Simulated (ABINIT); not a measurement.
## PbS (Cmcm): Bethe-Salpeter spectra with ABINIT

Wanted: excitons and ε₂ of PbS (Cmcm), with cost.

Program: ABINIT 10.8.3. Level of theory: LDA and many-body steps on it, plane waves. Results are calculated unless marked as measured.

## 1. The starting structure

The structure is orthorhombic, space group Cmcm (No. 63). The conventional cell has a = 4.160 Å, b = 11.983 Å, c = 4.279 Å, α = 90.00°, β = 90.00°, γ = 90.00°. Nearest to Pb lie 5 S at 2.69 to 2.99 Å. Nearest to S lie 5 Pb at 2.69 to 2.99 Å. Farther neighbours and most contacts between anions are not listed.

The cell and positions are those that the Materials Project relaxed with its own functionals (PBE, PBE+U or r2SCAN), kept fixed. This is not the form that PbS usually takes at ambient conditions. Spin-orbit coupling is left out unless a step names it.

## 2. Empty states on the mesh, 2×2×2 mesh, 78 bands

This step: ABINIT 10.8.3; DFT, LDA, plane waves, norm-conserving pseudopotentials.

The sums over transitions need many empty states on a uniform mesh; this step solves for them.

Contents of run.abi:

```
acell 3*1.0 Angstrom
rprim 
  2.079952695000 -5.991296865000 0.000000000000
  2.079952695000 5.991296865000 0.000000000000
  0.000000000000 0.000000000000 4.279320940000
ntypat 2
znucl 82 16
natom 4
typat 1 1 2 2
xred 
  0.869436650000 0.130563350000 0.750000000000
  0.130563350000 0.869436650000 0.250000000000
  0.645202910000 0.354797090000 0.750000000000
  0.354797090000 0.645202910000 0.250000000000
pp_dirpath "pseudos"
pseudos "Pb.upf, S.upf"
ecut 24
ngkpt 2 2 2
nshiftk 1
shiftk 0 0 0
kptopt 1
chksymbreak 0
iscf -2
irdden 1
istwfk *1
nband 78
nbdbuf 6
tolwfr 1e-09
nstep 60
prtvol 0
indata_prefix "in"
outdata_prefix "out"
tmpdata_prefix "tmp"
```

The run is started by

```sh
$ OMP_NUM_THREADS=1 mpirun -n 4 abinit run.abi > log
```

Numbers of over 12 decimals in the logs are rounded to 6 here.

The log of the run:

```text
.Version 10.8.3 of ABINIT. v10.8.2 released Aug 2026.

 Symmetries : space group Cm c m (# 63); Bravais oC (1-face-center ortho.)
[... echo of the input left out ...]
== DATASET  1 ==================================================================
-   mpi_nproc: 4, omp_nthreads: 1 (-1 if OMP is not activated)

--- !DatasetInfo
iteration_state: {dtset: 1, }
dimensions: {natom: 4, nkpt: 6, mband: 78, nsppol: 1, nspinor: 1, nspden: 1, mpw: 4076, }
cutoff_energies: {ecut:  24.0, pawecutdg:  -1.0, }
[...]
1.02821    1.03541    1.05131    1.10036    1.11281    1.14469    1.14475    1.14497
   1.17027    1.17632    1.19278    1.22016    1.22243    1.22264    1.23578    1.28752
   1.31301    1.32384    1.32951    1.35455    1.36204    1.36715
 prteigrs : prtvol=0 or 1, do not print more k-points.

== END DATASET(S) ==============================================================
================================================================================

 -outvars: echo values of variables after computation  --------
            nband          78
             nkpt           6
          spgroup          63
 [... the other variables as echoed above ...]

 Calculation completed.
```

Wall time 24 s (4 MPI ranks of Arm Neoverse V1, shared host); peak memory 0.29 GiB; 96 s of CPU time.

Numbers from this step:

```
gap                                                           : 1.146 eV
k of the valence top                                          : 0, 0, 0.5
k of the conduction bottom                                    : 0.5, 0.5, 0
least direct gap                                              : 1.478 eV
k points computed                                             : 6
lowest point of the top converged band, above the valence top : 29.66 eV
```

On this mesh the gap is 1.146 eV.

The density comes from a self-consistent run that is not shown.

## 3. Screening, 2×2×2 mesh, 72 bands, screening to 98 eV

The RPA dielectric matrix is built and inverted for each q.

This step: RPA screening on LDA, plane waves, norm-conserving pseudopotentials.

run.abi, as its differences from that of step 2:

```diff
@@ -22,10 +22,11 @@
 chksymbreak 0
-iscf -2
-irdden 1
 istwfk *1
-nband 78
-nbdbuf 6
-tolwfr 1e-09
-nstep 60
-prtvol 0
+occopt 1
+irdwfk 1
+optdriver 3
+nband 72
+ecuteps 3.6
+inclvkb 2
+awtr 1
+symchi 1
 indata_prefix "in"
```

The log of the run:

```text
.Version 10.8.3 of ABINIT. v10.8.2 released Aug 2026.

 Symmetries : space group Cm c m (# 63); Bravais oC (1-face-center ortho.)
[... echo of the input left out ...]
== DATASET  1 ==================================================================
-   mpi_nproc: 4, omp_nthreads: 1 (-1 if OMP is not activated)

--- !DatasetInfo
iteration_state: {dtset: 1, }
dimensions: {natom: 4, nkpt: 6, mband: 72, nsppol: 1, nspinor: 1, nspden: 1, mpw: 4076, }
cutoff_energies: {ecut:  24.0, pawecutdg:  -1.0, }
[...]
--------------------------------------------------------------------------------
[... chi0 elements left out ...]
 For q-point:  0.000010 0.000020 0.000030
  dielectric constant =  24.1758
  dielectric constant without local fields =  27.3022

  Average fulfillment of the sum rule on Im[epsilon] for q-point    1 :     52.42  [%]
[... wings left out ...]
  q-point number  2        q = ( 0.500000, 0.000000, 0.000000) [r.l.u.]
--------------------------------------------------------------------------------
[... chi0 elements left out ...]
  Average fulfillment of the sum rule on Im[epsilon] for q-point    2 :     60.59  [%]

 [... 4 further q-points ...]
```

Wall time 11 s (4 MPI ranks); peak memory 0.64 GiB; 41 s of CPU time.

Numbers from this step:

```yaml
eps_infinity_with_local_fields_on_this_mesh_along_the_program_s_q_direction: 24.18
the_same_without_local_fields: 27.30
plasma_frequency: 22.74 eV
plane_waves_in_the_screening_matrix: 237
```

Local fields lower ε∞ by 11 %. On a Γ-centred mesh this coarse the value itself is usually too large, while a short band sum pulls it down.

## 4. Self-energy, 2×2×2 mesh, 72 bands, screening to 98 eV

The self-energy is evaluated for the states that the input lists, and the levels follow from it, in one-shot runs by the linearised quasiparticle equation.

This step: G0W0 on LDA, plane waves, norm-conserving pseudopotentials.

run.abi, as its differences from that of step 3:

```diff
@@ -25,8 +25,19 @@
 irdwfk 1
-optdriver 3
+optdriver 4
 nband 72
+gwcalctyp 0
+ecutsigx 24
+symsigma 1
+nkptgw 3
+kptgw 
+  0.0000000000 0.0000000000 0.5000000000
+  0.5000000000 0.5000000000 0.0000000000
+  0.0000000000 0.0000000000 0.0000000000
+bdgw 
+  19 22
+  19 22
+  19 22
 ecuteps 3.6
-inclvkb 2
-awtr 1
-symchi 1
+irdscr 1
+ppmodel 1
 indata_prefix "in"
```

The log of the run:

```text
.Version 10.8.3 of ABINIT. v10.8.2 released Aug 2026.

 Symmetries : space group Cm c m (# 63); Bravais oC (1-face-center ortho.)
[... echo of the input left out ...]
== DATASET  1 ==================================================================
-   mpi_nproc: 4, omp_nthreads: 1 (-1 if OMP is not activated)

--- !DatasetInfo
iteration_state: {dtset: 1, }
dimensions: {natom: 4, nkpt: 6, mband: 72, nsppol: 1, nspinor: 1, nspden: 1, mpw: 4076, }
cutoff_energies: {ecut:  24.0, pawecutdg:  -1.0, }
[...]
Band     E0 <VxcDFT>   SigX SigC(E0)      Z dSigC/dE  Sig(E)    E-E0       E
[...]
21   8.010 -11.388  -7.032  -3.335   0.790  -0.266 -10.582   0.806   8.816
       22   8.073  -9.245  -4.417  -3.699   0.811  -0.232  -8.329   0.917   8.989

== END DATASET(S) ==============================================================
================================================================================

 -outvars: echo values of variables after computation  --------
           etotal      0.0000000000E+00
            nband          72
             nkpt           6
          spgroup          63
 [... the other variables as echoed above ...]

 Calculation completed.
```

The job ended after 6.4 s (4 MPI ranks; peak memory 0.58 GiB).

Numbers from this step:

- G0W0 gap on the points computed: 1.325 eV
- starting gap on the mesh: 1.146 eV
- k of the valence top: 0, 0, 0.5
- k of the conduction bottom: 0.5, 0.5, 0
- least direct G0W0 gap on the computed points: 1.724 eV

The gap on the mesh goes from 1.15 eV to 1.33 eV, a correction of +0.18 eV.

The gap opens by 0.179 eV; the next steps shift the empty bands rigidly by 0.179 eV.

## 5. Two recursion steps

This step: Bethe-Salpeter equation on LDA with a scissors shift, plane waves, norm-conserving pseudopotentials.

run.abi, as its differences from that of step 4:

```diff
@@ -25,19 +25,18 @@
 irdwfk 1
-optdriver 4
-nband 72
-gwcalctyp 0
-ecutsigx 24
-symsigma 1
-nkptgw 3
-kptgw 
-  0.0000000000 0.0000000000 0.5000000000
-  0.5000000000 0.5000000000 0.0000000000
-  0.0000000000 0.0000000000 0.0000000000
-bdgw 
-  19 22
-  19 22
-  19 22
+optdriver 99
+bs_calctype 1
+mbpt_sciss 0.179 eV
+bs_loband 15
+nband 24
+bs_exchange_term 1
+bs_coulomb_term 11
+bs_coupling 0
+bs_algorithm 2
+bs_freq_mesh 0 5 0.05 eV
+zcut 0.15 eV
 ecuteps 3.6
+ecutwfn 12
+inclvkb 2
 irdscr 1
-ppmodel 1
+bs_haydock_niter 2
 indata_prefix "in"
```

The log of the run:

```text
.Version 10.8.3 of ABINIT. v10.8.2 released Aug 2026.

 Symmetries : space group Cm c m (# 63); Bravais oC (1-face-center ortho.)
================================================================================
 Values of the parameters that define the memory need of the present run
     intxc =       0    ionmov =       0      iscf =       7    lmnmax =       6
     lnmax =       6     mgfft =      40  mpssoang =       3    mqgrid =    3001
     natom =       4  nloc_mem =       1    nspden =       1   nspinor =       1
    nsppol =       1      nsym =       8    n1xccc =    2501    ntypat =       2
    occopt =       1   xclevel =       1
-    mband =          24        mffmem =           1         mkmem =           2
       mpw =        1448          nfft =       43200          nkpt =           6
================================================================================
  Rough estimation (10% accuracy) of disk space for files :
================================================================================

--------------------------------------------------------------------------------
------------- Echo of variables that govern the present computation ------------
--------------------------------------------------------------------------------
 -outvars: echo values of preprocessed input variables --------
            acell      1.8897261259E+00  1.8897261259E+00  1.8897261259E+00 Bohr

     bs_freq_mesh      0.00000000E+00  1.83746611E-01  1.83746611E-03 Hartree
 bs_haydock_niter           2
        bs_loband          15
      chksymbreak           0
             ecut      1.20000000E+01 Hartree
          ecuteps      3.60000000E+00 Hartree
          ecutwfn      1.20000000E+01 Hartree
-          fftalg         312
           irdscr           1
           irdwfk           1

              ixc       -1012
              kpt      0.00000000E+00  0.00000000E+00  0.00000000E+00
                       5.00000000E-01  0.00000000E+00  0.00000000E+00
                       5.00000000E-01  5.00000000E-01  0.00000000E+00
                       0.00000000E+00  0.00000000E+00  5.00000000E-01
[...]
kptrlatt        2    0    0      0    2    0      0    0    2
          kptrlen      1.57221638E+01
       mbpt_sciss      6.57812867E-03 Hartree
P           mkmem           2
            natom           4
            nband          24
            ngfft          40      40      27
             nkpt           6
           npweps         237
           npwwfn        1431
             nsym           8
           ntypat           2
              occ      2.000000  2.000000  2.000000  2.000000  2.000000  2.000000
                       2.000000  2.000000  2.000000  2.000000  2.000000  2.000000
                       2.000000  2.000000  2.000000  2.000000  2.000000  2.000000
[...]
- S Generated using ONCVPSP code by D. R. Hamann
- 16.00000   6.00000  180309                  znucl, zion, pspdat
12 -1012 2 -1 1132                            pspcod,pspxc,lmax,lloc,mmax
     nproj     2     2     2
  pspatm : epsatm=    8.64647033
         --- l  ekb(1:nproj) -->
[...]
1    3.264508    0.889325
             2   -2.858321   -0.603195
 pspatm: atomic psp has been read  and splines computed

   4.22302682E+03                                ecore*ucvol(ha*bohr**3)
--------------------------------------------------------------------------------

 ==== K-mesh for the wavefunctions ====
 Number of points in the irreducible wedge :     6
 Reduced coordinates and weights :

     1)     0.00000000E+00  0.00000000E+00  0.00000000E+00       0.12500
     2)     5.00000000E-01  0.00000000E+00  0.00000000E+00       0.25000
     3)     5.00000000E-01  5.00000000E-01  0.00000000E+00       0.12500
[...]
Together with  8 symmetry operations and time-reversal symmetry
 yields     8 points in the full Brillouin Zone.

 ==== Q-mesh for the screening function ====
 Number of points in the irreducible wedge :     6
 Reduced coordinates and weights :

[...]
5)     5.00000000E-01  0.00000000E+00  5.00000000E-01       0.25000
     6)     5.00000000E-01  5.00000000E-01  5.00000000E-01       0.12500

 Together with  8 symmetry operations and time-reversal symmetry
 yields     8 points in the full Brillouin Zone.

 vcoul_init : cutoff-mode = AUXILIARY_FUNCTION
 q-points for optical limit:   1
     1)      0.000010    0.000020    0.000030
 setmesh: FFT mesh size selected  =    18x   18x   20
          total number of points  =         6480

 ==== Fundamental parameters for the solution of the Bethe-Salpeter equation: ====
 Algorithm: Haydock technique.
 Dimension of the v, W matrices,  npweps  = 237
 Cutoff for the wavefunctions,    npwwfn  = 1431
 Number of k-points in the IBZ,   nkibz   = 6
 Highest empty band included,     nband   = 24
 === Spin UP ===
 Number of resonant transitions          192
 Lowest occupied state                   15
 Highest occupied state                  20
 Lowest unoccupied state                 21
 Highest unoccupied state                24
 Minimum frequency [eV]           Emin    =   0.00
 Maximum frequency [eV]           Emax    =   5.00
 Frequency step [eV]              dE      =   0.05
 Lorentzian broadening [eV]       eta     =   0.15
 RPA L0 with KS energies and KS wavefunctions
 Scissors operator energy [eV] =          0.18
 Local fields effects (v term) included
 Excitonic effects (W term) included
 Full W_GG' included
 W is read from an external SCR file
 Resonant-only calculation (Hermitian case)

 Calculating epsilon_Macro(q-->0,w), along the following directions:
 q = (  1.181932  0.000000  0.000000) [r.l.u.]
 q = (  0.000000  1.181932  0.000000) [r.l.u.]
 q = (  0.000000  0.000000  1.287045) [r.l.u.]
 q = (  0.625565  0.625565  0.000000) [r.l.u.]
 q = ( -1.801938  1.801938  0.000000) [r.l.u.]
 q = (  0.000000  0.000000  1.287045) [r.l.u.]
 Number of electrons calculated from density =   39.8500; Expected =   40.0000
 average of density, n =  0.055367
 r_s =    1.6276
 omega_plasma =   22.6977 [eV]

--- !ERROR
message: |
    Found 18 G-G0 vectors falling outside the FFT box. This is not allowed

--- !ERROR
message: |
    Found 18 G-G0 vectors falling outside the FFT box. This is not allowed

--- from the log ---
Found 18 G-G0 vectors falling outside the FFT box. This is not allowed
```

Wall time 2.3 s (4 MPI ranks); peak memory 0.09 GiB.

The run stopped with an error after 2.3 s.

The program's words: Found 18 G-G0 vectors falling outside the FFT box. This is not allowed

The fault put into this input: two recursion steps.

## 6. Summary of results

A rigid shift treats all transitions alike. In the G0W0 table the openings from the upper filled bands to the empty bands at the same k run from +0.25 to +0.75 eV (median +0.36), where the shift is +0.18 eV, so peaks stand off by such differences. Lines within a few meV of each other can be one level split by numerical noise, or distinct levels. Screening is static and electronic alone, and only transitions inside the band window count. The 2×2×2 mesh is coarse for this cell, which bears on the long-range parts of exchange and screening. Where an edge is built on 6p states of lead, bismuth or thallium, scalar-relativistic gaps usually stand too wide, by a few tenths to over one eV. The norm-conserving file of at least one element keeps a d shell over frozen s and p shells of the same row. Exchange with those shells is missing from the self-energy, an error of 0.3 to 0.9 eV in cases checked, whose sign depends on which edge lies on those atoms. The many-body steps are scalar-relativistic: spin-orbit coupling is not in them.

[Paths, hosts, dates, memory and timing lines, banners, echoed tables and standing remarks are left out of the program output.]

[Logs are printed without paths, hosts, clocks, repeated set-up lines and the standing remarks that a program may print on its own settings, such as how far it seeks lower states.]

[Runs of the session that timed out or met a known fault of the program may be left out.]

[Hosts, paths, dates, database ids (printed as entryN), source tags and the programs' standing remarks are cut or masked in the printed files.]

[G0W0 gaps are taken among the corrected bands and points alone; a level outside them can change the order at an edge.]

[Where the unnamed code stands beside ABINIT at settings called matched, ABINIT's density can come from a denser mesh and the files from another edition; pairs whose starting gaps differed by over 0.03 eV were left out, so agreement reads better than it is.]
